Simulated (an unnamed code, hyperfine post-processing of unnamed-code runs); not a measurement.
# Muon sites in BaNiF4

Wanted: stable muon positions in BaNiF4, their energies and the fields they feel. The muon is a hydrogen atom in the runs.

Main program and level: unnamed code; DFT, PBE+U, plane-wave PAW, PAW set soft_2, collinear spin, scalar-relativistic.

Most raw output is cut from this account.

**1. Starting point**

Symmetry: Cmc2_1, No. 36, orthorhombic system. Conventional cell: a = 4.159 Å, b = 14.492 Å, c = 5.808 Å, α = 90.00°, β = 90.00°, γ = 90.00°. Ba has 11 F at 2.61 to 3.29 Å nearest. Ni has 6 F at 1.94 to 2.08 Å nearest. F has 2 Ni at 2.08 Å and 3 Ba at 2.83 to 3.29 Å nearest. F has 2 Ni at 1.95 to 2.04 Å and 2 Ba at 2.86 Å nearest. F has 1 Ni at 1.94 Å and 3 Ba at 2.61 to 3.03 Å nearest. Nearest to F lie 1 Ni at 1.98 Å and 3 Ba at 2.65 to 2.68 Å. Farther neighbours and most contacts between anions are not listed.

The magnetic order is assumed, not searched for: a collinear antiferromagnetic pattern that fits the cell.

**2. The host**

The host is run first, to get the moments from which the muon runs start.

Input file input.yaml:

```yaml
crystal:
  lattice:
    - [-4.1591, 0.0, 0.0]
    - [0.0, 0.0, -5.8078]
    - [-2.07955, -7.246, 0.0]
  atoms:
    - { symbol: Ba, position: [0.85419, 0.74417, 0.29162] }
    - { symbol: Ba, position: [0.14581, 0.24417, 0.70838] }
    - { symbol: Ni, position: [0.58784, 0.7805, 0.82432], spin: 2.0 }
    - { symbol: Ni, position: [0.41216, 0.2805, 0.17568], spin: -2.0 }
    - { symbol: F, position: [0.0798, 0.7853, 0.8404] }
    - { symbol: F, position: [0.9202, 0.2853, 0.1596] }
    - { symbol: F, position: [0.4757, 0.5939, 0.0486] }
    - { symbol: F, position: [0.5243, 0.0939, 0.9514] }
    - { symbol: F, position: [0.6671, 0.5107, 0.6658] }
    - { symbol: F, position: [0.3329, 0.0107, 0.3342] }
    - { symbol: F, position: [0.698, 0.9826, 0.604] }
    - { symbol: F, position: [0.302, 0.4826, 0.396] }
magnetization:
  spin_polarized: true
kpoints:
  mp_grid: { grid: [3, 2, 3] }
scf:
  lower_state_search: "off"
  occupations: { method: fermi_dirac, width: 0.05 }
hamiltonian:
  xc: pbe
  hubbard: [{ species: Ni, l: d, u_eff: 6 }]
output:
  efg:
    contact_densities: true
    quadrupole_moments_barn: { Ba: 0.236, Ni: 0.162 }
  forces: true
```

The run is started by

```
$ dft run input.yaml --threads 4 --pin off --max-ram 8192MiB --backend cpu --events-out ev --progress --plain --runs-dir out
```

Elapsed: 17 s, on 4 threads of Arm Neoverse V1, shared host; peak memory 0.71 GiB; 62 s of CPU time.

The magnetic ions carry 1.73 μB in their spheres.

The cell carries a net spin moment of 0.00 μB and an absolute one of 3.99 μB, so the moments cancel. Forces of up to 0.41 eV/Å remain, so this geometry is not at rest at this level.

**3. Start at (0.657, 0.298, 0.450), cell charge +1**

The muon is put into a void, 1.96 Å from the nearest atom. The cell has one electron fewer, as for a bare positive muon.

input.yaml: that of step 2 with these lines changed.

```diff
@@ -8,4 +8,4 @@
     - { symbol: Ba, position: [0.14581, 0.24417, 0.70838] }
-    - { symbol: Ni, position: [0.58784, 0.7805, 0.82432], spin: 2.0 }
-    - { symbol: Ni, position: [0.41216, 0.2805, 0.17568], spin: -2.0 }
+    - { symbol: Ni, position: [0.58784, 0.7805, 0.82432], spin: 1.7 }
+    - { symbol: Ni, position: [0.41216, 0.2805, 0.17568], spin: -1.7 }
     - { symbol: F, position: [0.0798, 0.7853, 0.8404] }
@@ -18,6 +18,8 @@
     - { symbol: F, position: [0.302, 0.4826, 0.396] }
+    - { symbol: H, position: [0.65672, 0.29756, 0.45041] }
 magnetization:
   spin_polarized: true
+total_charge: 1
 kpoints:
-  mp_grid: { grid: [3, 2, 3] }
+  mp_grid: { grid: [3, 2, 2] }
 scf:
@@ -33 +35,5 @@
   forces: true
+# [... lines on directions and stored grids left out ...]
+relax:
+  f_tol: 0.03
+  max_steps: 35
```

Run time: 3 min. Hardware: 4 threads; peak memory 0.8 GiB.

Step by step:

```
step  energy less that of the first step (eV)  largest force component (eV/Å)
   1                                   0.0000                          1.5635
   2                                  -0.7981                          1.2974
   3                                  -1.7165                          2.2689
   4                                  -2.8554                          2.4548
   5                                  -2.0790                         13.7162
   6                                  -3.1699                          1.7139
   7                                  -3.3207                          0.6903
   8                                  -3.4476                          0.6508
   9                                  -3.6251                          0.8892
  10                                  -3.8411                          0.5856
  11                                  -4.0156                          0.4108
  12                                  -4.0775                          0.2739
  13                                  -4.0986                          0.0857
  14                                  -4.0998                          0.0701
  15                                  -4.1004                          0.0284
```

Relaxation step 5 was tried and not accepted.

The atoms that moved most (Å):

```
atom      dx      dy      dz  length
 H13   0.449  -0.448  -1.161   1.323
 Ba1  -0.094   0.408  -0.320   0.527
 Ba2   0.087  -0.054   0.370   0.384
 F12  -0.316  -0.131  -0.165   0.380
  F9   0.102   0.251   0.254   0.372
  F5   0.008   0.070   0.266   0.275
  F8  -0.004  -0.069   0.245   0.254
 Ni3   0.012   0.096   0.233   0.252
```

Final coordinates:

```xyz
13
Lattice="-4.1591 0.0000 0.0000 0.0000 0.0000 -5.8078 -2.0795 -7.2460 0.0000" Properties=species:S:1:pos:R:3 pbc="T T T"
Ba   -4.2529   -1.7050   -4.6416
Ba   -1.9930   -5.1867   -1.0476
Ni   -4.1466   -5.8766   -4.3005
Ni   -2.1672   -1.2940   -1.6268
F    -2.0716   -6.0193   -4.2946
F    -4.2373   -1.1856   -1.6250
F    -2.1278   -0.3537   -3.3555
F    -4.1630   -6.9625   -0.3006
F    -4.0571   -4.5731   -2.7121
F    -2.1391   -2.5572   -0.1522
F    -4.1290   -4.3141   -5.4671
F    -2.3960   -3.0002   -2.9675
H    -3.2192   -3.7118   -2.8894
```

Nearest to the muon at the end: F 1.09 Å, F 1.21 Å, Ba 2.66 Å, Ni 2.75 Å, F 2.80 Å, Ba 2.86 Å. Contact field -0.014 T.

Local field by direction of the up moments, on the Cartesian axes of the input's lattice (dipolar tensor of the spin density, contact field, Lorentz field 0.000 T):

```
moments along     dipolar field (T)  |B| (T)  precession (MHz)
            x  -0.012, 0.008, 0.009    0.029               3.9
            y  0.008, -0.011, 0.023    0.035               4.7
            z   0.009, 0.023, 0.023    0.026               3.5
```

The relaxation ends 315 meV an atom lower, with a largest force component of 0.028 eV/Å.

**4. Start at (-0.222, 0.690, 0.945), cell charge +1**

The muon is put 1.40 Å from its nearest atom, a rough guess at a bonding site. The cell has one electron fewer, as for a bare positive muon.

input.yaml: that of step 3 with these lines changed.

```diff
@@ -18,3 +18,3 @@
     - { symbol: F, position: [0.302, 0.4826, 0.396] }
-    - { symbol: H, position: [0.65672, 0.29756, 0.45041] }
+    - { symbol: H, position: [-0.22225, 0.6896, 0.9445] }
 magnetization:
```

Elapsed: 1.8 min, on 4 threads; peak memory 0.8 GiB.

The steps of the relaxation:

```
step  energy less that of the first step (eV)  largest force component (eV/Å)
   1                                   0.0000                          3.6570
   2                                  -0.9056                          2.1839
   3                                  -2.0026                          0.9800
   4                                  -2.1892                          0.4122
   5                                  -2.1574                          0.5311
   6                                  -2.2302                          0.1120
   7                                  -2.2348                          0.0467
   8                                  -2.2358                          0.0240
```

Relaxation step 5 was tried and not accepted.

The atoms that moved most (Å):

```
atom      dx      dy      dz  length
 H13  -0.198  -0.172   0.298   0.397
  F5   0.101  -0.173   0.243   0.315
  F7  -0.278   0.115  -0.018   0.301
 Ni3   0.212   0.114  -0.133   0.275
 Ba1  -0.039  -0.187  -0.008   0.192
 F11   0.092   0.032  -0.146   0.176
  F9   0.078   0.067  -0.120   0.158
  F6  -0.044   0.092  -0.111   0.151
```

Final coordinates:

```cif
data_structure
_symmetry_space_group_name_H-M 'P 1'
_symmetry_Int_Tables_number 1
_cell_length_a 4.1591
_cell_length_b 5.8078
_cell_length_c 7.5385
_cell_angle_alpha 90.000
_cell_angle_beta 73.987
_cell_angle_gamma 90.000
_cell_volume 175.03
loop_
_atom_site_label
_atom_site_type_symbol
_atom_site_fract_x
_atom_site_fract_y
_atom_site_fract_z
_atom_site_occupancy
Ba1 Ba 0.85073 0.74561 0.31746 1
Ba2 Ba 0.13360 0.25810 0.69483 1
Ni3 Ni 0.54478 0.80347 0.80852 1
Ni4 Ni 0.41859 0.26909 0.17783 1
F5 F 0.04354 0.74351 0.86433 1
F6 F 0.93705 0.30440 0.14692 1
F7 F 0.55045 0.59693 0.03273 1
F8 F 0.51734 0.09380 0.94348 1
F9 F 0.65301 0.53141 0.65649 1
F10 F 0.32896 0.00650 0.34483 1
F11 F 0.67801 0.00773 0.59952 1
F12 F 0.30825 0.48508 0.38928 1
H13 H 0.81344 0.63829 0.96828 1
```

Nearest to the muon at the end: F 1.09 Å, F 1.22 Å, Ni 2.09 Å, F 2.49 Å, F 2.69 Å, Ba 2.75 Å. Contact field 0.025 T.

Local field by direction of the up moments, on the Cartesian axes of the input's lattice (dipolar tensor of the spin density, contact field, Lorentz field 0.000 T):

```
moments along       dipolar field (T)  |B| (T)  precession (MHz)
            x    0.187, 0.166, -0.145    0.305              41.4
            y   0.166, -0.011, -0.109    0.199              27.0
            z  -0.145, -0.109, -0.176    0.237              32.1
```

The relaxation ends 172 meV an atom lower, with a largest force component of 0.024 eV/Å.

**5. The sites together**

```
start  cell charge  energy above the lowest of this charge (eV)  nearest atoms (Å)  contact field (T)  precession, moments along x, y, z (MHz)
    1           +1                                         0.00     F 1.09, F 1.21             -0.014                            3.9, 4.7, 3.5
    2           +1                                         0.81     F 1.09, F 1.22              0.025                         41.4, 27.0, 32.1
```

**6. What came out**

```
lowest site found : F 1.09, F 1.21 Å; precession 3.9, 4.7, 3.5 MHz for moments along x, y, z
```

In words: The positive muon sits between two fluorines, the F–μ–F state. With the assumed pattern its spin would precess in zero field at 4, 5 or 4 MHz for moments along x, y or z. The field hangs on the pattern, which need not be the crystal's real order. Only a few starting points were tried, so a lower site may exist. The muon is held at rest: its zero-point motion, several tenths of an eV, can reorder sites and changes contact couplings. A charged cell sits in a uniform background, and the muon's images lie only 4.2 Å apart, which can shift site energies by tenths of an eV.

[Logs are printed without paths, hosts, clocks, repeated set-up lines and the standing remarks that a program may print on its own settings, such as how far it seeks lower states.]

[Hosts, paths, dates, database ids (printed as entryN), source tags and the programs' standing remarks are cut or masked in the printed files.]
